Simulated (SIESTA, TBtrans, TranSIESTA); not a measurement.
# Transport through 1,6-hexanedithiolate between adatoms on two Au(111) faces, 3 x 3 cell (relaxed at zero bias, lead layers held), part 3 of 4

The experiment to be met: conductance 2.6e-4 G₀ ± 2.6e-5 at 300 K (scanning-tunnelling-microscope break junction, peak of the conductance histogram; Charge Transport in Single Au|Alkanedithiol|Au Junctions: Coordination Geometries and Conformational Degrees of Freedom (2008), arxiv:0802.2407). Which level of theory is enough for the transmission of 1,6-hexanedithiolate between adatoms on two Au(111) faces, 3 x 3 cell (relaxed at zero bias, lead layers held)? The current runs along the third cell vector; the first and last atoms are layers of the leads.

SIESTA 5.4.2, TBtrans 5.4.2 and TranSIESTA 5.4.2; PBE, numerical atomic orbitals (DZP, SZP on the leads), PseudoDojo norm-conserving files converted to PSML; other levels are named step by step (the session's first sound run).

So far, transmission at the Fermi level: step 5 (T(E) at 0 V, 94 atoms, case PBE, DZP, SZP on leads, periodic) 0.00315. Also open channels of the lead: step 5 7.69.

**7. Transmission at zero bias, 30 atoms, case leads gold chains, as built**

This step: PBE, numerical atomic orbitals (DZP), PseudoDojo norm-conserving files converted to PSML; open system by non-equilibrium Green functions (TBtrans 5.4.2).

TBT.fdf reads:

```
TS.Voltage 0 eV
%block TBT.k
  1 0 0 0.0
  0 1 0 0.0
  0 0 1 0.0
%endblock TBT.k
%block TBT.Contour.line
  from -2.0125 eV to 2.0125 eV
  delta 0.025 eV
  method mid-rule
%endblock TBT.Contour.line
TBT.T.Bulk true
TBT.DOS.Gf true
TBT.T.Eig 3
TBT.Elecs.Eta 0.0001 eV
TBT.DOS.A true
TBT.Current.Orb true
%include DEV.fdf
```

Started as:

```console
$ OMP_NUM_THREADS=1 mpirun -n 8 tbtrans TBT.fdf > chain.tbt0.out
```

Log:

```text
[set-up: chosen lines alone; mixer, timer, moment and ruler lines and repeats of a warning are left out throughout]
                           *  WELCOME TO TBtrans  *
reinit: Reading from file TBT.fdf
reinit: System Label: DEV
tbt: Number of transport k-points = 1
tbt: Electronic temperature (reference)             =  300.0000 K
tbt: No applied bias
tbt:           >> Electrodes <<
tbt: >> Left
tbt:   Chemical shift                               =    0.000000 eV
tbt:   Electronic temperature                       =  300.000000 K
[...]
tbt:   Electronic temperature                       =  300.000000 K
tbt:   Electrode self-energy imaginary Eta          =  0.1000E-03 eV
ts:              >> TBtrans contour <<
 Left principal cell is perfect!
 Right principal cell is perfect!
Region (24): [A]-device
  [ 4 -- 27 ]
  [ 1 -- 3 ]
  [ 4 -- 5 ]
  [ 28 -- 30 ]
  [ 26 -- 27 ]
Region (5): [TRI] device region
tbt: [memory] sum of electrode and sparse: 1.962 MB
tbt: Estimated file size of DEV.TBT.nc: 19.669 MB
[...]
Currents (ensure entire Fermi function window):
Left -> Right, V [V] / I [A]:  0.00000     V /  0.00000     A
Left -> Right, V [V] / P [W]:  0.00000     V /  0.00000     W
```

Wall time 1.5 s (8 MPI ranks of Arm Neoverse V2, shared host); peak memory 0.26 GiB.

One spin. The transmission by energy, zero at the Fermi level:

```tsv
energy (eV)	transmission
-2.000	0.00683
-1.900	0.0187
-1.825	0.108
-1.800	0.0627
-1.700	0.0431
-1.600	0.0688
-1.500	0.0376
-1.400	0.0143
-1.300	0.0104
-1.200	0.00483
-1.100	0.00317
-1.000	0.00260
-0.900	0.00320
-0.800	0.00361
-0.700	0.00418
-0.600	0.00535
-0.500	0.00746
-0.400	0.0121
-0.300	0.0258
-0.200	0.0990
-0.150	0.183
-0.100	0.0899
0.000	0.0120
0.100	0.00368
0.200	0.00175
0.300	9.8e-4
0.400	5.8e-4
0.500	3.6e-4
0.600	2.2e-4
0.700	1.3e-4
0.800	7.5e-5
0.900	4.0e-5
1.000	1.8e-5
1.100	6.4e-6
1.200	1.2e-6
1.300	2.7e-8
1.400	1.5e-6
1.500	4.4e-6
1.600	8.1e-6
1.700	1.2e-5
1.800	1.6e-5
1.900	2.0e-5
2.000	2.4e-5
```

The conductance is 0.0173 G0, 5.5 times that of the case PBE, DZP, SZP on leads, periodic. That is a thermal mean; T at the Fermi level itself gives 0.0120 G0. The thermopower is positive, since T(E) falls through the Fermi level.

**8. The junction at zero bias, 94 atoms, case basis SZ, basis lead SZ**

This step: PBE, numerical atomic orbitals (SZ, SZ on the leads), PseudoDojo norm-conserving files converted to PSML; periodic run of the junction (SIESTA 5.4.2).

System of this step: 1,6-hexanedithiolate between adatoms on two Au(111) faces, 3 x 3 cell as built, then relaxed. The cell holds 94 atoms: 74 Au, 2 S, 12 H and 6 C. Cell: a = 8.846 Å, b = 8.846 Å, c = 32.991 Å, α = 90.0°, β = 90.0°, γ = 60.0°. Regions: left electrode layer, 27 atoms (27 Au); scattering region, 40 atoms (20 Au, 2 S, 12 H and 6 C); right electrode layer, 27 atoms (27 Au). The structure's axis is c.

Changed here: basis SZ, basis lead SZ. A smaller basis is cheaper as a rule and a larger one more complete; the conductance shows what that is worth. The electrode was run again at this level first.

DEV.fdf reads:

```
SystemLabel DEV
NumberOfAtoms 94
NumberOfSpecies 4
%block ChemicalSpeciesLabel
  1 79 Au
  2 16 S
  3 1 H
  4 6 C
%endblock ChemicalSpeciesLabel
LatticeConstant 1.0 Ang
%block LatticeVectors
  8.845906 0.000000 0.000000
  4.422953 7.660779 0.000000
  0.000000 0.000000 32.991097
%endblock LatticeVectors
AtomicCoordinatesFormat Ang
%block AtomicCoordinatesAndAtomicSpecies
  0.000000 0.000000 1.203775 1
  1.474318 2.553593 1.203775 1
  2.948635 5.107186 1.203775 1
  2.948635 0.000000 1.203775 1
  4.422953 2.553593 1.203775 1
  5.897271 5.107186 1.203775 1
  5.897271 0.000000 1.203775 1
  7.371588 2.553593 1.203775 1
  8.845906 5.107186 1.203775 1
  1.474318 0.851198 3.611326 1
  2.948635 3.404791 3.611326 1
  4.422953 5.958384 3.611326 1
  4.422953 0.851198 3.611326 1
  5.897271 3.404791 3.611326 1
  7.371588 5.958384 3.611326 1
  7.371588 0.851198 3.611326 1
  8.845906 3.404791 3.611326 1
  10.320223 5.958384 3.611326 1
  2.948635 1.702395 6.018877 1
  4.422953 4.255988 6.018877 1
  5.897271 6.809581 6.018877 1
  5.897271 1.702395 6.018877 1
  7.371588 4.255988 6.018877 1
  8.845906 6.809581 6.018877 1
  8.845906 1.702395 6.018877 1
  10.320223 4.255988 6.018877 1
  11.794541 6.809581 6.018877 1
  4.403829 2.541285 8.105447 1
  3.699434 0.466347 8.925836 2
  1.928525 1.498570 10.285415 3
[... 58 atom lines left out ...]
  5.897271 1.702395 31.787322 1
  7.371588 4.255988 31.787322 1
  8.845906 6.809581 31.787322 1
  8.845906 1.702395 31.787322 1
  10.320223 4.255988 31.787322 1
  11.794541 6.809581 31.787322 1
%endblock AtomicCoordinatesAndAtomicSpecies
XC.Functional GGA
XC.Authors PBE
PAO.BasisSize SZ
PAO.EnergyShift 0.01 Ry
PAO.SplitNorm 0.15
Mesh.Cutoff 300 Ry
ElectronicTemperature 300 K
Spin non-polarized
MaxSCFIterations 200
SCF.MustConverge true
SCF.DM.Tolerance 0.0001
SCF.H.Tolerance 0.001 eV
SCF.Mixer.Method Pulay
SCF.Mixer.Weight 0.05
SCF.Mixer.History 10
WriteMullikenPop 1
%block PAO.BasisSizes
  Au SZ
%endblock PAO.BasisSizes
%block kgrid.MonkhorstPack
  4 0 0 0.0
  0 4 0 0.0
  0 0 2 0.0
%endblock kgrid.MonkhorstPack
%block TS.Elecs
  Left
  Right
%endblock TS.Elecs
%block TS.Elec.Left
  HS ELEC.TSHS
  chemical-potential Left
  semi-inf-direction -A3
  electrode-position 1
  bulk false
  Eta 0.0001 eV
  Out-of-core true
  tbt.Out-of-core false
%endblock TS.Elec.Left
%block TS.Elec.Right
  HS ELEC.TSHS
  chemical-potential Right
  semi-inf-direction +A3
  electrode-position end -1
  bulk false
  Eta 0.0001 eV
  Out-of-core true
  tbt.Out-of-core false
%endblock TS.Elec.Right
%block TS.ChemPots
  Left
  Right
%endblock TS.ChemPots
%block TS.ChemPot.Left
  mu V/2
  contour.eq
    begin
      C-Left
      T-Left
    end
%endblock TS.ChemPot.Left
%block TS.Contour.C-Left
  part circle
  from -130.0 eV + V/2 to -10 kT + V/2
  points 40
  method g-legendre
%endblock TS.Contour.C-Left
%block TS.Contour.T-Left
  part tail
  from prev to inf
  points 10
  method g-fermi
%endblock TS.Contour.T-Left
%block TS.ChemPot.Right
  mu -V/2
  contour.eq
    begin
      C-Right
      T-Right
    end
%endblock TS.ChemPot.Right
%block TS.Contour.C-Right
  part circle
  from -130.0 eV - V/2 to -10 kT - V/2
  points 40
  method g-legendre
%endblock TS.Contour.C-Right
%block TS.Contour.T-Right
  part tail
  from prev to inf
  points 10
  method g-fermi
%endblock TS.Contour.T-Right
TS.Elecs.Neglect.Principal true
TS.Contours.Eq.Pole 2.5 eV
%block TS.Contours.nEq
  neq
%endblock TS.Contours.nEq
%block TS.Contour.nEq.neq
  part line
  from -|V|/2 - 5 kT to |V|/2 + 5 kT
  delta 0.02 eV
  method mid-rule
%endblock TS.Contour.nEq.neq
SaveElectrostaticPotential true
DM.UseSaveDM true
SolutionMethod diagon
TS.HS.Save true
```

Started as:

```console
$ OMP_NUM_THREADS=1 mpirun -n 8 siesta DEV.fdf > sz.scf0.out
```

Log:

```text
[...]
initatomlists: Number of atoms, orbitals, and projectors:     94   784  1994
siesta: k-grid: Number of k-points = 23
Attempting to read DM from file... Failed...
InitMesh: MESH = 80 x 80 x 360 = 2304000
[...]
iscf     Eharris(eV)        E_KS(eV)     FreeEng(eV)     dDmax    Ef(eV) dHmax(eV)
[...]
scf:   17  -299727.602566  -299727.602584  -299727.618538  0.000863  0.835886  0.008625
   scf:   18  -299727.602624  -299727.602607  -299727.618546  0.000493  0.836915  0.002855
   scf:   19  -299727.602609  -299727.602608  -299727.618546  0.000073  0.837089  0.001463
   scf:   20  -299727.602608  -299727.602608  -299727.618546  0.000020  0.837087  0.000573
[...]
SCF Convergence by DM+H criterion
max |DM_out - DM_in|         :     0.0000197511
max |H_out - H_in|      (eV) :     0.0005725530
SCF cycle converged after 20 iterations
siesta:         Total = -299727.602608
siesta:         Fermi =       0.837087
dhscf: Vacuum level (max, mean) =    3.218693    2.571504 eV
Job completed
```

It took 4.2 min on 8 MPI ranks; peak memory 1.8 GiB.

The largest force on an atom between the electrode layers is 2.7 eV/Å.

**9. T(E) at 0 V, 94 atoms, case basis SZ, basis lead SZ**

This step: PBE, numerical atomic orbitals (SZ, SZ on the leads), PseudoDojo norm-conserving files converted to PSML; Hamiltonian of the periodic cell between leads' self-energies (TBtrans 5.4.2).

TBT.fdf reads:

```
TS.Voltage 0 eV
TBT.HS DEV.TSHS
%block TBT.k
  4 0 0 0.0
  0 4 0 0.0
  0 0 1 0.0
%endblock TBT.k
%block TBT.Contour.line
  from -1.02 eV to 1.02 eV
  delta 0.04 eV
  method mid-rule
%endblock TBT.Contour.line
TBT.T.Bulk true
TBT.DOS.Gf true
TBT.T.Eig 3
TBT.Elecs.Eta 0.0001 eV
%include DEV.fdf
```

Started as:

```console
$ OMP_NUM_THREADS=1 mpirun -n 8 tbtrans TBT.fdf > sz.tbt0.out
```

Log:

```text
[set-up: chosen lines alone; mixer, timer, moment and ruler lines and repeats of a warning are left out throughout]
                           *  WELCOME TO TBtrans  *
reinit: Reading from file TBT.fdf
reinit: System Label: DEV
tbt: Number of transport k-points = 10
tbt: Electronic temperature (reference)             =  300.0000 K
tbt: No applied bias
tbt:           >> Electrodes <<
tbt: >> Left
tbt:   Chemical shift                               =    0.000000 eV
tbt:   Electronic temperature                       =  300.000000 K
[...]
tbt:   Electronic temperature                       =  300.000000 K
tbt:   Electrode self-energy imaginary Eta          =  0.1000E-03 eV
ts:              >> TBtrans contour <<
 Left principal cell is perfect!
 Right principal cell is perfect!
Region (40): [A]-device
  [ 28 -- 67 ]
  [ 1 -- 27 ]
  [ 28 -- 35 ]
  [ 68 -- 94 ]
  [ 50 -- 67 ]
Region (4): [TRI] device region
tbt: [memory] sum of electrode and sparse: 14.927 MB
tbt: Estimated file size of DEV.TBT.nc: 1.547 MB
[...]
Currents (ensure entire Fermi function window):
Left -> Right, V [V] / I [A]:  0.00000     V /  0.00000     A
Left -> Right, V [V] / P [W]:  0.00000     V /  0.00000     W
```

Run time: 2.9 min. Hardware: 8 MPI ranks; peak memory 0.56 GiB.

One spin. The transmission by energy, zero at the Fermi level:

```tsv
energy (eV)	transmission
-1.000	8.3e-4
-0.920	7.0e-4
-0.800	5.6e-4
-0.720	4.9e-4
-0.600	4.1e-4
-0.520	3.7e-4
-0.440	3.4e-4
-0.320	3.0e-4
-0.240	2.8e-4
-0.160	2.7e-4
-0.040	2.5e-4
0.000	2.4e-4
0.040	2.4e-4
0.160	2.2e-4
0.240	2.1e-4
0.320	2.1e-4
0.440	2.0e-4
0.520	1.9e-4
0.600	1.9e-4
0.720	1.9e-4
0.800	1.9e-4
0.920	1.9e-4
1.000	1.9e-4
```

The conductance is 2.4e-4 G0, 0.076 times that of the case PBE, DZP, SZP on leads, periodic. At the Fermi level one eigenchannel carries it, with T = 2.4e-4 (means over the transverse mesh). The thermopower is positive, since T(E) falls through the Fermi level.

**10. The junction at zero bias, 94 atoms, case functional LDA**

This step: LDA, numerical atomic orbitals (DZP, SZP on the leads), PseudoDojo norm-conserving files converted to PSML; periodic run of the junction (SIESTA 5.4.2).

Changed here: functional LDA. The functional moves the levels of the channel against the Fermi level. The electrode was run again at this level first.

Changes to DEV.fdf since step 8:

```diff
@@ -55,5 +55,5 @@
 %endblock AtomicCoordinatesAndAtomicSpecies
-XC.Functional GGA
-XC.Authors PBE
-PAO.BasisSize SZ
+XC.Functional LDA
+XC.Authors PW92
+PAO.BasisSize DZP
 PAO.EnergyShift 0.01 Ry
@@ -72,3 +72,3 @@
 %block PAO.BasisSizes
-  Au SZ
+  Au SZP
 %endblock PAO.BasisSizes
```

Started as:

```console
$ OMP_NUM_THREADS=1 mpirun -n 8 siesta DEV.fdf > lda.scf0.out
```

Log:

```text
[...]
initatomlists: Number of atoms, orbitals, and projectors:     94  1126  1994
siesta: k-grid: Number of k-points = 23
Attempting to read DM from file... Failed...
InitMesh: MESH = 80 x 80 x 360 = 2304000
[...]
iscf     Eharris(eV)        E_KS(eV)     FreeEng(eV)     dDmax    Ef(eV) dHmax(eV)
[...]
scf:   24  -298741.092277  -298741.092275  -298741.160006  0.000083 -2.996523  0.002784
   scf:   25  -298741.092271  -298741.092273  -298741.160008  0.000044 -2.996530  0.001494
   scf:   26  -298741.092270  -298741.092271  -298741.160009  0.000025 -2.996507  0.001216
   scf:   27  -298741.092266  -298741.092269  -298741.160010  0.000030 -2.996496  0.000720
[...]
SCF Convergence by DM+H criterion
max |DM_out - DM_in|         :     0.0000300094
max |H_out - H_in|      (eV) :     0.0007197868
SCF cycle converged after 27 iterations
siesta:         Total = -298741.092269
siesta:         Fermi =      -2.996496
dhscf: Vacuum level (max, mean) =    1.772554    1.307522 eV
Job completed
```

Elapsed: 13 min, on 8 MPI ranks; peak memory 2.2 GiB.

The largest force on an atom between the electrode layers is 1.4 eV/Å; atoms there that the relaxation held count too.

**11. Transmission at zero bias, 94 atoms, case functional LDA**

This step: LDA, numerical atomic orbitals (DZP, SZP on the leads), PseudoDojo norm-conserving files converted to PSML; Hamiltonian of the periodic cell between leads' self-energies (TBtrans 5.4.2).

TBT.fdf is that of step 9.

Started as:

```console
$ OMP_NUM_THREADS=1 mpirun -n 8 tbtrans TBT.fdf > lda.tbt0.out
```

Log:

```text
[set-up: chosen lines alone; mixer, timer, moment and ruler lines and repeats of a warning are left out throughout]
                           *  WELCOME TO TBtrans  *
reinit: Reading from file TBT.fdf
reinit: System Label: DEV
tbt: Number of transport k-points = 10
tbt: Electronic temperature (reference)             =  300.0000 K
tbt: No applied bias
tbt:           >> Electrodes <<
tbt: >> Left
tbt:   Chemical shift                               =    0.000000 eV
tbt:   Electronic temperature                       =  300.000000 K
[...]
tbt:   Electronic temperature                       =  300.000000 K
tbt:   Electrode self-energy imaginary Eta          =  0.1000E-03 eV
ts:              >> TBtrans contour <<
 Left principal cell is perfect!
 Right principal cell is perfect!
Region (40): [A]-device
  [ 28 -- 67 ]
  [ 1 -- 27 ]
  [ 28 -- 35 ]
  [ 68 -- 94 ]
  [ 50 -- 67 ]
Region (4): [TRI] device region
tbt: [memory] sum of electrode and sparse: 28.965 MB
tbt: Estimated file size of DEV.TBT.nc: 2.215 MB
[...]
Currents (ensure entire Fermi function window):
Left -> Right, V [V] / I [A]:  0.00000     V /  0.00000     A
Left -> Right, V [V] / P [W]:  0.00000     V /  0.00000     W
```

Wall time 6.1 min (8 MPI ranks); peak memory 0.8 GiB.

One spin. Table of transmission by energy, zero at the Fermi level:

```tsv
energy (eV)	transmission
-1.000	0.0155
-0.960	0.0182
-0.880	0.0251
-0.840	0.0294
-0.800	0.0336
-0.720	0.0375
-0.680	0.0347
-0.640	0.0296
-0.560	0.0188
-0.520	0.0147
-0.440	0.00934
-0.400	0.00760
-0.360	0.00626
-0.280	0.00455
-0.240	0.00406
-0.200	0.00383
-0.120	0.00470
-0.080	0.00499
-0.040	0.00397
0.000	0.00299
0.040	0.00239
0.080	0.00200
0.120	0.00168
0.200	0.00133
0.240	0.00137
0.280	0.00163
0.360	0.00413
0.400	0.00503
0.440	0.00338
0.520	0.00139
0.560	0.00109
0.640	8.3e-4
0.680	7.7e-4
0.720	7.2e-4
0.800	6.5e-4
0.840	6.2e-4
0.880	6.0e-4
0.960	5.6e-4
1.000	5.5e-4
```

The conductance is 0.00314 G0, 0.85 % under that of the case PBE, DZP, SZP on leads, periodic. At the Fermi level one eigenchannel carries it, with T = 0.0030 (means over the transverse mesh).

**12. T(E) at 0 V, 94 atoms, case transverse k mesh 1×1**

This step: PBE, numerical atomic orbitals (DZP, SZP on the leads), PseudoDojo norm-conserving files converted to PSML; Hamiltonian of the periodic cell between leads' self-energies (TBtrans 5.4.2).

Changed here: transverse k mesh 1×1. Tunnelling and scattering vary across the zone, so the transverse mesh is tested.

Changes to TBT.fdf since step 11:

```diff
@@ -3,4 +3,4 @@
 %block TBT.k
-  4 0 0 0.0
-  0 4 0 0.0
+  1 0 0 0.0
+  0 1 0 0.0
   0 0 1 0.0
```

Started as:

```console
$ OMP_NUM_THREADS=1 mpirun -n 8 tbtrans TBT.fdf > gamma.tbt0.out
```

Log:

```text
[set-up: chosen lines alone; mixer, timer, moment and ruler lines and repeats of a warning are left out throughout]
                           *  WELCOME TO TBtrans  *
reinit: Reading from file TBT.fdf
reinit: System Label: DEV
tbt: Number of transport k-points = 1
tbt: Electronic temperature (reference)             =  300.0000 K
tbt: No applied bias
tbt:           >> Electrodes <<
tbt: >> Left
tbt:   Chemical shift                               =    0.000000 eV
tbt:   Electronic temperature                       =  300.000000 K
[...]
tbt:   Electronic temperature                       =  300.000000 K
tbt:   Electrode self-energy imaginary Eta          =  0.1000E-03 eV
ts:              >> TBtrans contour <<
 Left principal cell is perfect!
 Right principal cell is perfect!
Region (40): [A]-device
  [ 28 -- 67 ]
  [ 1 -- 27 ]
  [ 28 -- 35 ]
  [ 68 -- 94 ]
  [ 50 -- 67 ]
Region (4): [TRI] device region
tbt: [memory] sum of electrode and sparse: 28.965 MB
tbt: Estimated file size of DEV.TBT.nc: 237.727 kB
[...]
Currents (ensure entire Fermi function window):
Left -> Right, V [V] / I [A]:  0.00000     V /  0.00000     A
Left -> Right, V [V] / P [W]:  0.00000     V /  0.00000     W
```

The job ended after 38 s (8 MPI ranks; peak memory 0.8 GiB).

One spin. Transmission against energy, zero at the Fermi level:

```tsv
energy (eV)	transmission
-1.000	0.0196
-0.960	0.0235
-0.880	0.0324
-0.840	0.0354
-0.800	0.0353
-0.720	0.0257
-0.680	0.0190
-0.640	0.0111
-0.560	0.00489
-0.520	0.00350
-0.440	0.00208
-0.400	0.00178
-0.360	0.00166
-0.280	0.00198
-0.240	0.00272
-0.200	0.00448
-0.120	0.0181
-0.080	0.0339
-0.040	0.0352
0.000	0.0216
0.040	0.0123
0.080	0.00751
0.120	0.00499
0.200	0.00268
0.240	0.00211
0.280	0.00171
0.360	0.00122
0.400	0.00106
0.440	9.4e-4
0.520	7.5e-4
0.560	6.9e-4
0.640	5.8e-4
0.680	5.4e-4
0.720	5.0e-4
0.800	4.5e-4
0.840	4.2e-4
0.880	4.0e-4
0.960	3.7e-4
1.000	3.5e-4
```

The conductance is 0.0216 G0, 6.8 times that of the case PBE, DZP, SZP on leads, periodic. At the Fermi level one eigenchannel carries it, with T = 0.022.

[end of part 3 of 4]

[Logs are printed without paths, hosts, clocks, repeated set-up lines and the standing remarks that a program may print on its own settings, such as how far it seeks lower states.]

[Hosts, paths, dates, database ids (printed as entryN), source tags and the programs' standing remarks are cut or masked in the printed files.]

[The hand estimate by Mott's formula is printed only where it lies within 25 % of the full integral.]
